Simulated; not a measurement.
**What other settings do to the phonons of NaCl (Fm-3m)**

Which inputs matter for the phonons of NaCl (Fm-3m), and which break the run?

Program: an electronic-structure code. Level of theory: DFT PBEsol, scalar-relativistic, plane waves, PAW; PAW set soft_1. Results are calculated unless marked as measured.

The database entry behind the starting cell differs from later determinations by our own check (an axis about 0.4 % short against later determinations), so it need not match the best structure at ambient conditions.

## 1. The starting structure

Symmetry: Fm-3m, No. 225, cubic system. The conventional cell has a = 5.602 Å, b = 5.602 Å, c = 5.602 Å, α = 90.00°, β = 90.00°, γ = 90.00°. Nearest to Na lie 6 Cl at 2.80 Å. Nearest to Cl lie 6 Na at 2.80 Å. Farther neighbours and most contacts between anions are not listed.

## 2. Zone-centre response

The cell comes from relaxations at this level that are not shown. The zone centre comes first: it holds the modes that light can see, as far as symmetry allows. The response to a homogeneous field gives the Born charges and the dielectric tensor, and its change with displacement the Raman tensors.

Contents of input.yaml:

```yaml
crystal:
  lattice:
    - [0.0, 2.8009365265, 2.8009365265]
    - [2.8009365265, 0.0, 2.8009365265]
    - [2.8009365265, 2.8009365265, 0.0]
  atoms:
    - { symbol: Na, position: [0.0, 0.0, 0.0] }
    - { symbol: Cl, position: [0.5, 0.5, 0.5] }
kpoints:
  mp_grid: { grid: [8, 8, 8] }
hamiltonian:
  xc: pbesol
  pseudopotentials: { kind: paw, paw: { folder: soft_1 }, xc_functional: pbe }
scf:
  occupations: { method: fixed }
output:
  eigenvalues: true
phonons:
  method: dfpt
  dielectric: true
  rigid_motions: translations
  raman: true
```

Command:

```console
dft run input.yaml --threads 4 --pin off --max-ram 10240MiB --backend cpu --events-out ev --progress --plain --runs-dir out
```

Numbers of over 12 decimals in the logs are rounded to 6 here.

Log:

```text
Engine: dft, aarch64-unknown-linux-gnu
Pseudopotentials: kind: paw
Pseudopotential: Na, paw, valence charge 9, recommended cutoff 420 eV (normal), soft_1/Na.paw
Pseudopotential: Cl, paw, valence charge 7, recommended cutoff 420 eV (normal), soft_1/Cl.paw
Functional definition: PBEsol
  exchange = pbesol_x
  correlation = pbesol_c
Crystal: 2 atoms, lattice volume = 43.948 Å³
Basis set: ecut = 420 eV, 869 PW (Γ), exchange–correlation on 54×54×54 points (8 copies of the dense FFT grid, shifted against one another)
Bands: 12, of which v1, the nominal top of the filled ones, is band 8 counted from 1 (7 counted from 0)
Symmetry: 48 space group operations
k-points: 59 of 512 (irreducible under 8 space group operations, time reversal used)
Non-local potential: Na, projectors of the file, l = 0: 3, l = 1: 2, l = 2: 1
Non-local potential: Cl, projectors of the file, l = 0: 2, l = 1: 2, l = 2: 1
PAW form: soft (Blöchl's): semilocal exchange-correlation on the pseudo side does not see the compensation charge
PAW frozen core: Na, regenerated for the run's functional, and the local potential with it (the file was generated under x = pbe(κ = 0.804, μ = 0.219515), c = pbe(β = 0.066725))
PAW frozen core: Cl, regenerated for the run's functional, and the local potential with it (the file was generated under x = pbe(κ = 0.804, μ = 0.219515), c = pbe(β = 0.066725))
PAW one-centre angular grid: Na, 110 points (default); XC on 64 Gauss nodes
PAW one-centre angular grid: Cl, 110 points (default); XC on 64 Gauss nodes
Initial density: superposition of atomic densities (chi_scale 0.1, normalization cell, long waves kept (reshape's long-wave potential 0.00 eV rms))
Initial wavefunctions: pseudopotential atomic-orbital guess
Functional: x = pbesol(κ = 0.804, μ = 0.123457), c = pbesol(β = 0.046)
SCF iter   1: F=—  HF=-2541.281299 eV  |F-HF|=—  |Δ(HF+E_count)|=         —  Δρ=7.40e-2  dr2=2.01e0  ethr=3.10e-3  ⟨swp⟩=4.7  Hψ=4114  notcnv=0  defer=111
preconditioner: auto → none  [insulator: Δε(μ)=3.858 eV  Ē_g=12.667 eV  n_scr=14 (ndim 8)  ℏωp=15.8 eV  f_vac=0.000  ε∞_Penn≈2.6]
SCF iter   2: F=—  HF=-2540.315338 eV  |F-HF|=—  |Δ(HF+E_count)|=   9.66e-1  Δρ=1.49e-2  dr2=1.15e-1  ethr=3.10e-3  ⟨swp⟩=3.0  Hψ=2066  notcnv=0  defer=69
SCF iter   3: F=—  HF=-2540.287764 eV  |F-HF|=—  |Δ(HF+E_count)|=   2.76e-2  Δρ=5.70e-3  dr2=1.34e-2  ethr=7.20e-4  ⟨swp⟩=3.0  Hψ=1251  notcnv=0  defer=112
SCF iter   4: F=—  HF=-2540.287595 eV  |F-HF|=—  |Δ(HF+E_count)|=   1.70e-4  Δρ=1.30e-3  dr2=1.10e-3  ethr=8.37e-5  ⟨swp⟩=2.9  Hψ=1374  notcnv=0  defer=114
SCF iter   5: F=—  HF=-2540.287742 eV  |F-HF|=—  |Δ(HF+E_count)|=   1.47e-4  Δρ=2.10e-4  dr2=1.57e-5  ethr=6.86e-6  ⟨swp⟩=2.0  Hψ=1066  notcnv=0  defer=114
SCF iter   6: F=—  HF=-2540.287765 eV  |F-HF|=—  |Δ(HF+E_count)|=   2.27e-5  Δρ=3.64e-5  dr2=3.78e-7  ethr=9.83e-8  ⟨swp⟩=2.0  Hψ=1181  notcnv=0  defer=114
SCF iter   7: F=—  HF=-2540.287763 eV  |F-HF|=—  |Δ(HF+E_count)|=   1.54e-6  Δρ=3.28e-6  dr2=2.01e-9  ethr=2.36e-9  ⟨swp⟩=2.8  Hψ=1180  notcnv=0  defer=2
SCF iter   8: F=-2540.287763 eV  HF=-2540.287763 eV  |F-HF|=2.09e-11  |Δ(HF+E_count)|=   2.47e-9  Δρ=3.92e-7  dr2=4.05e-11  ethr=1.00e-12  ⟨swp⟩=9.6  Hψ=5107  notcnv=0
SCF 1 converged in 8 iterations: F = -2540.287763 eV  dr2 = 4.05e-11
  greatest PAW one-centre occupation: 0.999 electrons in one spin orbital (limit 2), on the Na atom at site 0 (counted from 0), in its partial waves of l = 0
DFPT response loops at Γ: preconditioner auto → none (the input reference at scf.mixing.eps_inf says where Resta's filter doesn't serve); β = 0.50; Broyden in place of MSR1
── the response to a field inside a basis, on 8×8×8 k-points: an SCF that follows is theirs, and a resumed run solves both again ──
Bands: 9, of which v1, the nominal top of the filled ones, is band 8 counted from 1 (7 counted from 0)
k-points: 60 of 512 (irreducible under 12 space group operations)
Initial density: handed on by an earlier stage of this run
Initial wavefunctions: pseudopotential atomic-orbital guess (no wavefunctions were taken with the density)
Eigensolver: Dense (60 Hₖ)
SCF iter   1: F=—  HF=-2540.286253 eV  |F-HF|=—  |Δ(HF+E_count)|=         —  Δρ=5.78e-5  dr2=2.15e-7  ethr=1.00e-1
preconditioner: auto → none  [insulator: Δε(μ)=5.164 eV  Ē_g=18.688 eV  n_scr=14 (ndim 8)  ℏωp=21.0 eV  f_vac=0.020  ε∞_Penn≈2.3]
SCF iter   2: F=—  HF=-2540.286253 eV  |F-HF|=—  |Δ(HF+E_count)|=   5.04e-7  Δρ=2.74e-5  dr2=4.66e-8  ethr=1.34e-9
SCF iter   3: F=—  HF=-2540.286254 eV  |F-HF|=—  |Δ(HF+E_count)|=   1.85e-7  Δρ=5.02e-6  dr2=3.31e-9  ethr=2.91e-10
SCF iter   4: F=-2540.286254 eV  HF=-2540.286254 eV  |F-HF|=2.32e-11  |Δ(HF+E_count)|=   3.71e-9  Δρ=4.28e-7  dr2=4.58e-11  ethr=2.07e-11
SCF 1 converged in 4 iterations: F = -2540.286254 eV  dr2 = 4.58e-11
DFPT response loops at Γ: mixed as the last ones told, above
DFPT response loops at Γ: mixed as the last ones told, above
DFPT response loops at Γ: mixed as the last ones told, above
SCF converged after 8 iterations
Free energy (F): -2540.287763 eV
Harris-Foulkes:  -2540.287763 eV  (|F-HF|=2.09e-11)
Internal energy: -2540.287763 eV  (E = F + TS)
E sigma→0 (E₀):  -2540.287763 eV
Fermi energy:    1.143318 eV
--- Per-component energies (eV) ---
  E_band       = -232.405102
  E_kinetic    = 266.725948
  E_local      = -1668.073785  (includes V_loc(G=0)·N_el)
  E_nonlocal   = 310.396881
  E_hartree    = 561.723394
  E_xc         = -143.494831
  E_vxc        = -164.047269  (∫ρ·V_xc dr)
  E_paw        = -925.173412  (= ΣΔE_a)
  E_vpaw       = -100.853687  (= ΣTr[D̂ρ^β])
  E_aug_tail   = 0.000128  (compensation charges beyond the density's cutoff)
  E_ewald      = -942.525211
  E_core_change = 0.133126  (= ΣΔE_core)
  E_smearing   = -0.000000  (= −TS)
  E_closure    = -0.000000  (closes the sum)
  Σ components = -2540.287763   (vs F -2540.287763, Δ=0.00e0)
--- Band table (eV; the first three rows and the last of 59) ---
  k-point 0: bands = [... 4 lower, -11.5444, 1.1433, 1.1433, 1.1433, 6.1560, 12.0580, 12.0580, 12.0580]
  k-point 1: bands = [... 4 lower, -11.4938, 0.7508, 1.0999, 1.0999, 6.6678, 11.5202, 12.2542, 12.2542]
  k-point 2: bands = [... 4 lower, -11.3681, -0.0172, 0.9986, 0.9986, 7.6419, 11.0014, 12.3623, 12.3623]
  k-point 58: bands = [... 4 lower, -11.1120, -0.1154, -0.1154, 0.3475, 9.9397, 10.6872, 10.6872, 12.4174]
--- Phonons (Γ-DFPT): 2 representative perturbations + reference, on 59 of 512 k-points (Σ response iterations 6) ---
  k mesh reduced under 8 symmetry operations, with k and −k counted as one. Each operation leaves every solved perturbation unchanged. A smaller set is not considered because the run solves the response to a homogeneous field
  ASR residual: 6.162e-4 → 0.000e0 eV/Å²; symmetrization residual: 5.651e-6 eV/Å²
  ASR residual per site (eV/Å²): 1.98e-6 6.16e-4
  Γ frequencies (cm⁻¹): 0.00 0.00 0.00 166.29 166.29 166.29
  ε∞ (high-frequency dielectric tensor):
        2.564667    -0.000000    -0.000000
        0.000000     2.564667    -0.000000
        0.000000     0.000000     2.564667
  ε⁰ (static dielectric tensor: ions relaxed, cell fixed):
        6.024378     0.000000    -0.000000
        0.000000     6.024378    -0.000000
       -0.000000    -0.000000     6.024378
  ε⁰ − ε∞ (ionic part):
        3.459710     0.000000    -0.000000
        0.000000     3.459710    -0.000000
       -0.000000    -0.000000     3.459710
  softest optical mode at Γ: 166.29 cm⁻¹; the repairs (sum rule, projections) moved no ω² at Γ by more than (2.26 cm⁻¹)²
  Born effective charges Z* (e; rows j = field, columns β = displacement):
    site 0:
         1.09162    0.00000   -0.00000
         0.00000    1.09162    0.00000
         0.00000   -0.00000    1.09162
    site 1:
        -1.09162   -0.00000    0.00000
         0.00000   -1.09162   -0.00000
         0.00000    0.00000   -1.09162
  Z* charge neutrality: 6.675e-6 e pre-enforcement
  k-mesh period / interband length: 31.7 Å / 1.31 Å = 24.16 at k = (0.0000, 0.0000, 0.0000), direct gap 5.013 eV — 14 or more, which is no proof of convergence
  Raman tensors (in the event stream and the table raman_tensors.tsv): an entry may err by 2.6e-4 Å², one of the second-order susceptibility by 1.9e-20 pm/V (basis, points and sum rule); their sum over the sites missed zero by 2.012e-21 Å² ahead of its enforcement
  optical modes at Γ without the LO–TO term, one row a degenerate level:
      ω (cm⁻¹)  modes    IR ((D/Å)²/amu)  static Raman (Å⁴/amu)  depolarisation
        166.29      3             5.9140                 0.0000               —
  optical modes at Γ + LO–TO along q̂ = [1.0000, 0.0000, 0.0000]:
      ω (cm⁻¹)  modes    IR ((D/Å)²/amu)  static Raman (Å⁴/amu)  depolarisation
        166.29      2             3.9427                 0.0000               —
        254.87      1             1.9713                 0.0000               —
  optical modes at Γ + LO–TO along q̂ = [0.0000, 1.0000, 0.0000]:
      ω (cm⁻¹)  modes    IR ((D/Å)²/amu)  static Raman (Å⁴/amu)  depolarisation
        166.29      2             3.9427                 0.0000               —
        254.87      1             1.9713                 0.0000               —
  optical modes at Γ + LO–TO along q̂ = [0.0000, 0.0000, 1.0000]:
      ω (cm⁻¹)  modes    IR ((D/Å)²/amu)  static Raman (Å⁴/amu)  depolarisation
        166.29      2             3.9427                 0.0000               —
        254.87      1             1.9713                 0.0000               —
```

It took 30 s on 4 threads of Arm Neoverse V2, shared host; peak memory 0.6 GiB; 2 min of CPU time.

In the SCF lines HF is the Harris–Foulkes energy and dr2 the Hartree energy of the density residual, in eV; the loop may stop once dr2 is under the threshold and the program's other checks hold. Hψ counts applications of the Hamiltonian.

This step gave:

```
gap on the k-mesh                                       : 5.013 eV
volume per atom                                         : 21.97 Å³
sum-rule residual before enforcement                    : 6.16e-4 eV/Å²
miss of the charge sum rule                             : 6.68e-6 e
point group                                             : m-3m
highest optical mode at the zone centre (no LO-TO term) : 166.3 cm⁻¹
lowest optical zone-centre mode                         : 166.3 cm⁻¹
mean high-frequency dielectric constant                 : 2.565
largest Born charge (third of the trace)                : 1.092 e
mean static dielectric constant                         : 6.024
top of the zone-centre spectrum with the field          : 254.9 cm⁻¹
```

Without the LO-TO term. Patterns of degenerate modes are one choice out of their space. The modes at Γ (shares of kinetic energy by element, %):

| mode | frequency (cm⁻¹) | symmetry | Na % | Cl % |
| --- | --- | --- | --- | --- |
| 1 | 0.0 | acoustic | 39 | 61 |
| 2 | 0.0 | acoustic | 39 | 61 |
| 3 | 0.0 | acoustic | 39 | 61 |
| 4 | 166.3 | T1u | 61 | 39 |
| 5 | 166.3 | T1u | 61 | 39 |
| 6 | 166.3 | T1u | 61 | 39 |

Displacements in mode 5 (166.3 cm⁻¹), the largest set to 1:
```
Na1  0.00  0.03  1.00
Cl2  0.00 -0.02 -0.65
```

Before it was imposed, the acoustic sum rule was missed by 6.2e-4 eV/Å² and the charge sum rule by 6.7e-6 e. Small misses are needed for a sound result but don't prove that mesh and cutoff are converged. The lowest optical mode is real, 166 cm⁻¹.

## 3. Phonons on a q mesh

Stability and thermal properties need the whole zone. Linear response on a 4×4×4 q mesh gives force constants as far as a supercell of that size would, and the tensors from the zone-centre run are typed in so that the long-range dipole term is interpolated apart.

input.yaml, the sections that differ from step 2:

```yaml
phonons:
  method: dfpt
  qmesh: [4, 4, 4]
  temperatures: { t_max: 1000, t_step: 50 }
  qpath:
    path:
      - [[0.0, 0.0, 0.0], [0.5, 0.0, 0.5], [0.625, 0.25, 0.625]]
      - [[0.375, 0.375, 0.75], [0.0, 0.0, 0.0], [0.5, 0.5, 0.5], [0.5, 0.25, 0.75], [0.5, 0.0, 0.5]]
    npoints: 10
  non_analytic_term:
    high_frequency_dielectric_tensor: [[2.5647, 0.0, 0.0], [0.0, 2.5647, 0.0], [0.0, 0.0, 2.5647]]
    born_effective_charges:
      - { species: Na, tensor: [[1.0916, 0.0, 0.0], [0.0, 1.0916, 0.0], [0.0, 0.0, 1.0916]] }
      - { species: Cl, tensor: [[-1.0916, 0.0, 0.0], [0.0, -1.0916, 0.0], [0.0, 0.0, -1.0916]] }
    source: "zone-centre run at this cell"
# crystal, kpoints, hamiltonian, scf, output: as in step 2
```

Log:

```text
[...]
Crystal: 2 atoms, lattice volume = 43.948 Å³
Basis set: ecut = 420 eV, 869 PW (Γ), exchange–correlation on 54×54×54 points (8 copies of the dense FFT grid, shifted against one another)
Bands: 12, of which v1, the nominal top of the filled ones, is band 8 counted from 1 (7 counted from 0)
Symmetry: 48 space group operations
k-points: 29 of 512
[...]
SCF iter   1: F=—  HF=-2541.281303 eV  |F-HF|=—  |Δ(HF+E_count)|=         —  Δρ=7.39e-2  dr2=2.01e0  ethr=3.10e-3  ⟨swp⟩=4.6  Hψ=2019  notcnv=0  defer=54
[...]
SCF iter   9: F=-2540.287763 eV  HF=-2540.287763 eV  |F-HF|=4.55e-13  |Δ(HF+E_count)|=  6.37e-12  Δρ=6.11e-8  dr2=1.01e-12  ethr=1.00e-12  ⟨swp⟩=8.1  Hψ=2179  notcnv=0
SCF 1 converged in 9 iterations: F = -2540.287763 eV  dr2 = 1.01e-12
[...]
NSCF: frozen V_eff on 29 k-points
[...]
DFPT response loops at q = (0, 0, 0) (fractional): preconditioner auto → none (the input reference at scf.mixing.eps_inf says where Resta's filter doesn't serve); β = 0.50; Broyden in place of MSR1
[...]
SCF converged after 9 iterations
Free energy (F): -2540.287763 eV
[...]
Internal energy: -2540.287763 eV  (E = F + TS)
E sigma→0 (E₀):  -2540.287763 eV
Fermi energy:    1.143322 eV
[...]
--- Band table (eV; the first three rows and the last of 29) ---
  k-point 0: bands = [... 4 lower, -11.5444, 1.1433, 1.1433, 1.1433, 6.1560, 12.0580, 12.0580, 12.0580]
  k-point 1: bands = [... 4 lower, -11.4938, 0.7508, 1.0999, 1.0999, 6.6678, 11.5202, 12.2542, 12.2542]
  k-point 2: bands = [... 4 lower, -11.3681, -0.0172, 0.9986, 0.9986, 7.6419, 11.0014, 12.3623, 12.3623]
  k-point 28: bands = [... 4 lower, -11.1120, -0.1154, -0.1154, 0.3475, 9.9397, 10.6872, 10.6872, 12.4174]
--- Phonons (Γ-DFPT): 2 representative perturbations + reference (Σ response iterations 6) ---
  ASR residual: 8.627e-5 → 0.000e0 eV/Å²; symmetrization residual: 6.270e-6 eV/Å²
  ASR residual per site (eV/Å²): 6.10e-5 8.63e-5
  Γ frequencies (cm⁻¹): 0.00 0.00 0.00 166.29 166.29 166.29
--- Phonons (arbitrary-q DFPT): 8 irreducible q on the 4×4×4 mesh ---
  q = [0.0000, 0.0000, 0.0000] (star 1, of the zone-centre solve; hermiticity 8.84e-6, symmetrization 4.90e-12): -0.00 0.00 0.00 166.29 166.29 166.29
  q = [0.0000, 0.0000, 0.2500] (star 8, 2 solved perturbations on 288 of 512 k-point pairs; hermiticity 2.92e-6, symmetrization 6.68e-13): 70.68 70.68 107.01 157.51 157.51 242.81
[...]
q = [0.0000, 0.2500, 0.2500] (star 6, 4 solved perturbations in 528 linear systems a pass and spin channel, the states on 164 of 512 k-point pairs; hermiticity 4.04e-6, symmetrization 4.61e-13): 60.01 60.01 132.17 170.52 170.52 204.43
[...]
sum rule: each row above includes the acoustic sum rule's correction from the zone centre's row sums; it moved no ω² by more than (0.85 cm⁻¹)²
  mesh force constants: q→R imaginary residual 3.81e-18; ASR residual 8.627e-5 → 0.000e0 eV/Å²; symmetrization residual 1.776e-15 eV/Å²
  interpolated dispersion: 63 rows × 6 modes
  density of states and harmonic sums: on the 20×20×20 q-mesh, interpolated from the force constants of a 4×4×4 supercell (with the dipole–dipole term of supplied tensors)
  largest difference from the sums on the solved wave vectors: F 1.24e-2 eV, S 1.64e-5 and C_V 4.00e-6 eV/K
  zero-point energy: 0.052923 eV/cell   skipped modes (ω ≤ 0): 3   left out of the sums: 6.25e-5 of the cell's modes: C_V's classical limit lies that fraction below 3 k_B per atom; for a crystal, a wire or a layer, F and S can be off by more, and a phonons.interpolated_qmesh denser along its periods is the remedy for the sampling
```

Wall time 47 s (4 threads); peak memory 0.84 GiB; 3 min of CPU time.

Numbers from this step:

| Property | Result |
| --- | --- |
| sum-rule residual before enforcement | 8.63e-5 eV/Å² |
| lowest frequency on the path | 0 cm⁻¹ |
| highest frequency on the path or at a solved wavevector | 254.9 cm⁻¹ |
| mean frequency | 142.3 cm⁻¹ |
| Debye temperature (second moment) | 276 K |
| logarithmic mean frequency | 135 cm⁻¹ |
| lowest mode on the q mesh (acoustic modes at Γ apart) | 60.01 cm⁻¹ |
| zero-point energy per atom | 26.46 meV |
| heat capacity at 300 K | 23.92 J/(mol atoms K) |
| vibrational entropy at 300 K | 36.31 J/(mol atoms K) |

Frequencies (cm⁻¹) solved at each irreducible wavevector; negative means imaginary. Frequencies by wavevector, by row:

| q in reciprocal lattice units | star | mode 1 | mode 2 | mode 3 | mode 4 | mode 5 | mode 6 |
| --- | --- | --- | --- | --- | --- | --- | --- |
| 0 0 0 | 1 | 0 | 0 | 0 | 166.3 | 166.3 | 166.3 |
| 0 0 0.25 | 8 | 70.7 | 70.7 | 107 | 157.5 | 157.5 | 242.8 |
| 0 0 -0.5 | 4 | 115.1 | 115.1 | 136.6 | 136.6 | 171.3 | 216.2 |
| 0 0.25 0.25 | 6 | 60 | 60 | 132.2 | 170.5 | 170.5 | 204.4 |
| 0 0.25 -0.5 | 24 | 93.6 | 120.7 | 135 | 160.6 | 173 | 189.6 |
| 0 0.25 -0.25 | 12 | 93.8 | 114.8 | 136.5 | 149.9 | 175.4 | 201.7 |
| 0 -0.5 -0.5 | 3 | 81.2 | 81.2 | 135.8 | 174.7 | 174.7 | 185.4 |
| 0.25 -0.5 -0.25 | 6 | 114.5 | 114.5 | 135 | 155.3 | 180.1 | 180.1 |

Symmetry leaves 8 wavevectors to solve. The lowest mode among them, the acoustic zeros apart, lies at q = (0, 0.25, 0.25) and is real, 60.0 cm⁻¹.

## 4. Test: Raman by displacements

The change under test: Raman by displacements. Against the base run the input also has its own field response in place of the typed tensors and a cap on SCF iterations.

This step: DFT PBEsol, scalar-relativistic, plane waves, PAW.

input.yaml, the sections that differ from step 3:

```yaml
scf:
  occupations: { method: fixed }
  max_iter: 80
phonons:
  method: fd
  dielectric: true
  rigid_motions: translations
  supercell: [1, 1, 1]
  raman: true
# crystal, kpoints, hamiltonian, output: as in step 3
```

Log:

```text
Error: invalid value for `phonons.raman`: set with method: fd — Raman tensors are formed of the response to a field inside a basis, which finite displacements do not solve; remove raman or use method: dfpt
```

Elapsed: 0.02 s, on 4 threads; peak memory 0.033 GiB.

The input was rejected at the start.

The program's message: “Error: invalid value for `phonons.raman`: set with method: fd — Raman tensors are formed of the response to a field inside a basis, which finite displacements do not solve; remove raman or use method: …”

The fault put into the input: Raman tensors asked of finite displacements.

(Continued in part 2 of 2.)

[Logs are printed without paths, hosts, clocks, repeated set-up lines and the standing remarks that a program may print on its own settings, such as how far it seeks lower states.]

[Hosts, paths, dates, database ids (printed as entryN), source tags and the programs' standing remarks are cut or masked in the printed files.]
